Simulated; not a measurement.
# CsPbCl3 after a short run at 900 K: unfolded bands, part 3 of 3

Wanted: the spectral function A(k,E) of CsPbCl3 after a short run at 900 K along the parent's path. Spin–orbit coupling is left out of the bands unless a step names it.

DFT, r2SCAN, plane-wave PAW, default files, scalar-relativistic.

So far, gap on the k-mesh (eV): step 3 (unfolding onto the small cell) 2.63.

### Step 4. The host crystal

System of this step: CsPbCl3. Symmetry: Pm-3m, No. 221, cubic system. The conventional cell has a = 5.605 Å, b = 5.605 Å, c = 5.605 Å, α = 90.00°, β = 90.00°, γ = 90.00°. Nearest to Pb lie 6 Cl at 2.80 Å. Nearest to Cs lie 12 Cl at 3.96 Å. Cl has 2 Pb at 2.80 Å and 4 Cs at 3.96 Å nearest. Farther neighbours and most contacts between anions are not listed.

The perfect host is the reference for the supercell.

The input, input.yaml:

```yaml
crystal:
  lattice:
    - [5.605, 0.0, 0.0]
    - [0.0, 5.605, 0.0]
    - [0.0, 0.0, 5.605]
  atoms:
    - { symbol: Pb, position: [0.5, 0.5, 0.5] }
    - { symbol: Cs, position: [0.0, 0.0, 0.0] }
    - { symbol: Cl, position: [0.5, 0.0, 0.5] }
    - { symbol: Cl, position: [0.0, 0.5, 0.5] }
    - { symbol: Cl, position: [0.5, 0.5, 0.0] }
kpoints:
  mp_grid: { grid: [6, 6, 6] }
  band_path:
    path:
      - [[0.0, 0.0, 0.0], [0.0, 0.5, 0.0], [0.5, 0.5, 0.0], [0.0, 0.0, 0.0], [0.5, 0.5, 0.5], [0.0, 0.5, 0.0]]
      - [[0.5, 0.5, 0.5], [0.5, 0.5, 0.0]]
    npoints: 11
scf:
  occupations: { method: fermi_dirac, width: 0.02 }
  n_extra_bands: 12
hamiltonian:
  xc: r2scan
  pseudopotentials: { kind: paw }
output:
  forces: true
  stress: true
  dos:
    projected: true
    de: 0.05
    e_range: [-30, 12]
    nscf_kmesh: { grid: [8, 8, 8] }
  fatbands: true
```

Started as:

```bash
$ dft run input.yaml --threads 2 --pin off --max-ram 6144MiB --backend cpu --events-out ev --progress --plain --runs-dir out
```

Numbers of over 12 decimals in the logs are rounded to 6 here.

The program printed:

```text
[...]
Crystal: 5 atoms, lattice volume = 176.087 Å³
Basis set: ecut = 500 eV, 4457 PW (Γ), exchange–correlation on 180×180×180 points (64 copies of the dense FFT grid, shifted against one another)
Bands: 34, of which v1, the nominal top of the filled ones, is band 22 counted from 1 (21 counted from 0)
Symmetry: 48 space group operations
[...]
k-points: 20 of 216
[...]
SCF iter   1: F=—  HF=-20866.123918 eV  |F-HF|=—  |Δ(HF+E_count)|=         —  Δρ=4.53e-3  dr2=2.36e-2  dr2_τ=5.75e-3  ethr=1.77e-3  ⟨swp⟩=7.9  Hψ=3880  notcnv=0  defer=9
[...]
SCF iter   6: F=-20866.148735 eV  HF=-20866.148735 eV  |F-HF|=8.44e-10  |Δ(HF+E_count)|=   3.89e-7  Δρ=2.96e-6  dr2=2.00e-8  dr2_τ=2.12e-9  ethr=2.27e-10  ⟨swp⟩=12.2  Hψ=3884  notcnv=0
SCF 1 converged in 6 iterations: F = -20866.148735 eV  dr2 = 2.00e-8
[...]
SCF converged after 6 iterations
Free energy (F): -20866.148735 eV
[...]
Internal energy: -20866.148735 eV  (E = F + TS)
E sigma→0 (E₀):  -20866.148735 eV
Fermi energy:    5.053515 eV
[...]
--- Stress (GPa, compression-positive) ---
        0.986500       0.000000      -0.000000
        0.000000       0.986500       0.000000
        0.000000       0.000000       0.986500
  P = ⅓ Tr σ = 0.9865 GPa (9.865 kbar)
--- Band table (eV; the first three rows and the last of 20) ---
  k-point 0: bands = [... 18 lower, 1.0527, 1.1649, 1.1649, 1.1649, 7.7071, 8.5130, 8.5130, 9.5088, ... 8 higher]
  k-point 1: bands = [... 18 lower, 1.0286, 1.1373, 1.1373, 1.1880, 7.9682, 8.7114, 8.7124, 9.5961, ... 8 higher]
  k-point 2: bands = [... 18 lower, 0.9803, 1.0816, 1.0816, 1.5948, 8.0794, 8.7640, 9.1734, 9.3075, ... 8 higher]
  k-point 19: bands = [... 18 lower, 1.4918, 1.4918, 1.4918, 3.9196, 6.2094, 6.2094, 6.2094, 9.5604, ... 8 higher]
```

Run time: 36 s. Hardware: 2 threads of Arm Neoverse V1, shared host; peak memory 0.89 GiB.

This step gave:

* free energy: -20866.1487 eV
* Fermi energy: 5.054 eV
* symmetry operations: 48
* pressure: 0.9865 GPa
* gap on the k-mesh: 2.290 eV
* share of occupied states in no projected shell: 0.0029 of the occupied states in the window
* gap on the path: 2.290 eV
* least direct gap on the path: 2.290 eV
* valence top on path: 0 eV

Electronic bands along the path, in eV, zero at the valence-band maximum; v1 is the highest filled band, c1 the lowest empty one:

| point | v4 | v3 | v2 | v1 | c1 | c2 | c3 | c4 |
| --- | --- | --- | --- | --- | --- | --- | --- | --- |
| Γ | -2.87 | -2.75 | -2.75 | -2.75 | 3.79 | 4.59 | 4.59 | 5.59 |
| 0.45 of the way | -2.91 | -2.80 | -2.80 | -2.67 | 4.23 | 4.95 | 4.95 | 5.37 |
| X | -2.96 | -2.87 | -2.87 | -1.80 | 3.41 | 5.11 | 5.53 | 5.74 |
| 0.45 of the way | -2.94 | -2.87 | -2.65 | -1.59 | 3.18 | 4.66 | 5.53 | 5.53 |
| M | -3.05 | -2.98 | -2.44 | -0.86 | 2.89 | 2.89 | 5.30 | 5.84 |
| 0.45 of the way | -2.90 | -2.85 | -2.63 | -2.24 | 4.39 | 4.41 | 5.12 | 5.47 |
| Γ | -2.87 | -2.75 | -2.75 | -2.75 | 3.79 | 4.59 | 4.59 | 5.59 |
| 0.55 of the way | -2.65 | -2.65 | -2.62 | -1.95 | 4.03 | 4.03 | 4.19 | 5.41 |
| R | -2.43 | -2.43 | -2.43 | 0.00 | 2.29 | 2.29 | 2.29 | 5.64 |
| 0.45 of the way | -2.67 | -2.65 | -2.55 | -1.19 | 2.77 | 3.81 | 3.97 | 5.71 |
| X | -2.96 | -2.87 | -2.87 | -1.80 | 3.41 | 5.11 | 5.53 | 5.74 |
| jump to R | -2.43 | -2.43 | -2.43 | 0.00 | 2.29 | 2.29 | 2.29 | 5.64 |
| 0.45 of the way | -2.62 | -2.62 | -2.43 | -0.59 | 2.54 | 2.54 | 3.67 | 5.96 |
| M | -3.05 | -2.98 | -2.44 | -0.86 | 2.89 | 2.89 | 5.30 | 5.84 |

Of the projections kept (Pb s, Pb p, Cs s, Cs p, Cl s, Cl p, not projected), the largest for each band there; the rest of the weight can lie on other orbitals:

| point | v4 | v3 | v2 | v1 | c1 | c2 | c3 | c4 |
| --- | --- | --- | --- | --- | --- | --- | --- | --- |
| Γ | Cl p 1.00 | Cl p 0.99 | Cl p 0.99 | Cl p 0.99 | Cs s 0.81 | not projected 1.00 | not projected 1.00 | not projected 1.00 |
| X | Cl p 0.99 | Cl p 0.99 | Cl p 0.99 | Cl p 0.77 | Pb p 0.79 | Cs s 0.73 | not projected 0.99 | Pb p 0.63 |
| M | Cl p 0.99 | Cl p 0.98 | Cl p 1.00 | Cl p 0.69 | Pb p 0.78 | Pb p 0.78 | Pb p 0.69 | not projected 1.00 |
| Γ | Cl p 1.00 | Cl p 0.99 | Cl p 0.99 | Cl p 0.99 | Cs s 0.81 | not projected 1.00 | not projected 1.00 | not projected 1.00 |
| R | Cl p 1.00 | Cl p 1.00 | Cl p 1.00 | Cl p 0.65 | Pb p 0.86 | Pb p 0.86 | Pb p 0.86 | Cs s 0.76 |
| X | Cl p 0.99 | Cl p 0.99 | Cl p 0.99 | Cl p 0.77 | Pb p 0.79 | Cs s 0.73 | not projected 0.99 | Pb p 0.63 |

The DOS has structure finer than the step of the table below, so its rows give means over 1 eV, whole bins alone (the curve runs from -23.5 to 7.71 eV). Peaks (eV: height): total -17.4: 20.3, -17.2: 60, -8.5: 59.1, -2.8: 20.9; Cl 3p -3.5: 9.14, -2.8: 20.5; Cs 5p -8.5: 56.2; Pb 6s -15.7: 0.311, -8.5: 1.38, -8.3: 1.02, -1.8: 0.335; Pb 6p -4.7: 1.13, 3.3: 1.75, 5.4: 1.47, 5.6: 2.12.

* holds the states left over by the projection beside any projected weight of its own. DOS against E, zero at the valence-band maximum; means over each step; 7 of 10 lines; values in states/eV/cell:

| E (eV) | total | Cl 3p | Cs 5p | Pb 6s | Pb 6p | Cs 6p* | Cl 3s |
| --- | --- | --- | --- | --- | --- | --- | --- |
| -22 | 2.00 | 0.00231 | 0 | 2.1e-5 | 0.00583 | 0 | 1.1e-4 |
| -21 | 0 | 0 | 0 | 0 | 0 | 0 | 0 |
| -20 | 0 | 0 | 0 | 0 | 0 | 0 | 0 |
| -19 | 0 | 0 | 0 | 0 | 0 | 0 | 0 |
| -18 | 0.385 | 5.5e-4 | 0 | 6.2e-5 | 4.6e-4 | 0 | 0.0408 |
| -17 | 9.62 | 0.0297 | 8.4e-5 | 0.00176 | 0.00754 | 0 | 0.227 |
| -16 | 2.33 | 0.00704 | 0.00199 | 0.0814 | 0.115 | 0 | 2.02 |
| -15 | 3.67 | 0.00397 | 8.0e-4 | 0.0118 | 0.171 | 0 | 3.22 |
| -14 | 0 | 0 | 0 | 0 | 0 | 0 | 0 |
| -13 | 0 | 0 | 0 | 0 | 0 | 0 | 0 |
| -12 | 0 | 0 | 0 | 0 | 0 | 0 | 0 |
| -11 | 0 | 0 | 0 | 0 | 0 | 0 | 0 |
| -10 | 0 | 0 | 0 | 0 | 0 | 0 | 0 |
| -9 | 3.26 | 0.209 | 2.64 | 0.380 | 0.0111 | 0.00166 | 0.0181 |
| -8 | 4.58 | 0.351 | 3.28 | 0.848 | 0.0253 | 0.00469 | 0.0677 |
| -7 | 0.152 | 0.0242 | 3.9e-4 | 0.112 | 0.00312 | 5.8e-4 | 0.0110 |
| -6 | 0 | 0 | 0 | 0 | 0 | 0 | 0 |
| -5 | 1.53 | 1.16 | 0 | 0.00454 | 0.350 | 0.0145 | 0.00449 |
| -4 | 3.37 | 2.77 | 0 | 0.0535 | 0.384 | 0.0349 | 0.0349 |
| -3 | 10.9 | 10.6 | 0 | 0.0310 | 0.102 | 0.116 | 0.0157 |
| -2 | 1.45 | 1.15 | 0 | 0.221 | 0.0555 | 0.0107 | 0.0102 |
| -1 | 0.676 | 0.429 | 0 | 0.188 | 0.0423 | 0.00744 | 0.00834 |
| 0 | 0.0283 | 0.0171 | 0 | 0.00911 | 0.00153 | 2.2e-4 | 2.6e-4 |
| 1 | 0 | 0 | 0 | 0 | 0 | 0 | 0 |
| 2 | 0.0466 | 7.7e-4 | 0 | 5.4e-6 | 0.0392 | 0.00247 | 0.00421 |
| 3 | 1.59 | 0.125 | 0 | 0.00680 | 1.24 | 0.0966 | 0.119 |
| 4 | 1.90 | 0.243 | 0 | 0.0245 | 1.13 | 0.131 | 0.110 |
| 5 | 3.27 | 0.332 | 0 | 0.00800 | 1.15 | 1.20 | 0.0452 |
| 6 | 6.60 | 0.246 | 0 | 0.00508 | 0.606 | 5.11 | 0.0100 |
| 7 | 4.96 | 0.104 | 0 | 0.00151 | 0.238 | 4.42 | 0.00457 |

Maxima picked by a test of local sharpness, so broad peaks and shoulders can be missing; peaks within 0.45 eV of a curve's cut are left out. Valence peaks, by row:

| photon energy (eV) | binding energy (eV) | height (% of the maximum within 13 eV) | main shell | its share (%) |
| --- | --- | --- | --- | --- |
| 21.2 | 8.466 | 69.11 | Cs 5p | 94.62 |
| 21.2 | 4.516 | 22.4 | Cl 3p | 89.17 |
| 21.2 | 2.816 | 100 | Cl 3p | 99.31 |
| 100 | 17.27 | 93.94 | Pb 5d | 95.71 |
| 100 | 8.466 | 12.68 | Cs 5p | 61.25 |
| 100 | 2.816 | 100 | Cl 3p | 99.2 |
| 150 | 17.27 | 27.14 | Pb 5d | 85.5 |
| 150 | 15.47 | 24.31 | Cl 3s | 82 |
| 150 | 8.466 | 13.71 | Cs 5p | 67.19 |
| 150 | 2.816 | 100 | Cl 3p | 99.55 |
| 1487 | 21.92 | 21.55 | Cs 5s | 68.56 |
| 1487 | 17.27 | 243.1 | Pb 5d | 95.87 |
| 1487 | 8.466 | 100 | Cs 5p | 89.52 |
| 1487 | 4.516 | 17.82 | Cl 3p | 70.5 |
| 1487 | 2.816 | 65.49 | Cl 3p | 95.34 |
| 5950 | 21.97 | 26.67 | Cs 5s | 79.88 |
| 5950 | 17.27 | 197.7 | Pb 5d | 96.17 |
| 5950 | 8.466 | 100 | Cs 5p | 87.54 |
| 5950 | 4.566 | 9.122 | Pb 6p | 45.05 |
| 5950 | 2.816 | 14.55 | Cl 3p | 76.62 |
| 5950 | 1.716 | 7.362 | Pb 6s | 56.52 |

Recipe: projected DOS times atomic cross section and asymmetry factor (unpolarised light, 90° from the beam), occupied states only, Fermi edge at 77 K, a Lorentzian width of 0.1 eV growing by 0.08 eV per eV of binding energy, and a resolution of 0.15 eV. Curves are cut 10 eV under the photon energy, above any shell that the free atom's threshold puts out of reach, or at the lower edge of the window: 11.2 eV at 21.2 eV, 23.5 eV at 100 eV, 23.5 eV at 150 eV, 23.5 eV at 1486.7 eV and 23.5 eV at 5950 eV. Matrix elements of the solid and inelastic losses aren't modelled, nor non-dipole terms, which matter above 3 keV.

How the area divides among the shells (%):

| shell | 21.2 eV | 100 eV | 150 eV | 1486.7 eV | 5950 eV |
| --- | --- | --- | --- | --- | --- |
| Pb 6s | 0.7 | 0.4 | 0.7 | 1.7 | 3.9 |
| Pb 5d | 0.0 | 48.9 | 19.7 | 58.4 | 59.3 |
| Cs 5s | 0.0 | 1.7 | 2.9 | 4.4 | 7.8 |
| Cs 5p | 34.1 | 2.2 | 4.1 | 11.8 | 14.3 |
| Cl 3s | 0.0 | 11.5 | 17.5 | 12.9 | 11.1 |
| Cl 3p | 63.8 | 35.1 | 54.9 | 10.2 | 2.3 |

At this level the gap is 2.29 eV on the path.

### Step 5. Results

```yaml
least_gap_of_the_main_run_on_its_meshes_and_path: 2.63 eV
valence_top_among_the_solved_points: 0.00 eV, weight 0.78 at (0.50, 0.50, 0.50) of the small cell's zone
conduction_bottom_among_the_solved_points: 2.63 eV, weight 0.89 at (0.50, 0.50, 0.50) of the small cell's zone
weight_of_the_stored_levels_near_the_edges_6_ev_each_way_at_most_held_by_levels_of_under_half_a_state: 75 %, in 33.1 levels a point
strongest_listed_peak_within_13_ev_of_the_zero_at_1486p7_ev: 8.1 eV binding, mostly Cs 5p
strongest_listed_peak_within_13_ev_of_the_zero_at_21p2_ev: 8.1 eV binding, mostly Cs 5p
```

In words: In CsPbCl3 after a short run at 900 K, 5 % of the unfolded weight of the stored levels near the edges (6 eV each way at most) lies in levels of weight 0.8 or more, which follow one band of the small cell, and 75 % in levels under 0.5 (counting the strongest levels, 40 or so a point); close or degenerate levels can share a band's weight without a visible splitting, and the cell has a gap of 2.63 eV. At 21.2 eV the valence spectrum has its highest listed peaks within 10.8 eV at 2.5 eV (Cl 3p) and 8.1 eV (Cs 5p). At 1486.7 eV the valence spectrum has its highest listed peaks within 13 eV at 2.5 eV (Cl 3p) and 8.1 eV (Cs 5p), and the deeper Pb 5d line at 17.0 eV is higher still (without the spin–orbit splitting that a measurement shows). The shell named is the one with most of the intensity, cross sections included, not always the one with most states there. Semilocal functionals put filled localised shells such as Pb 5d too near the top of the filled states. The spectra rest on a 4×4×4 mesh, so closely spaced maxima can be ripples of the mesh. Spin–orbit coupling is left out, which matters for the heavy atoms here. Semilocal Kohn–Sham gaps are too small. Point labels of the unfolded spectra are those of the small cell's ideal zone; band tables of other cells use their own zones, and a strained cell shifts the points a little. One cell of 20 atoms and one direction of each star were sampled; over many such cells the split levels would merge into broadened bands.

[Logs are printed without paths, hosts, clocks, repeated set-up lines and the standing remarks that a program may print on its own settings, such as how far it seeks lower states.]

[Hosts, paths, dates, database ids (printed as entryN), source tags and the programs' standing remarks are cut or masked in the printed files.]

[Maps of the electrostatic potential energy from the program leave out the sawtooth potential of an applied field or a dipole correction, so their vacuum need not be flat; work functions include it.]
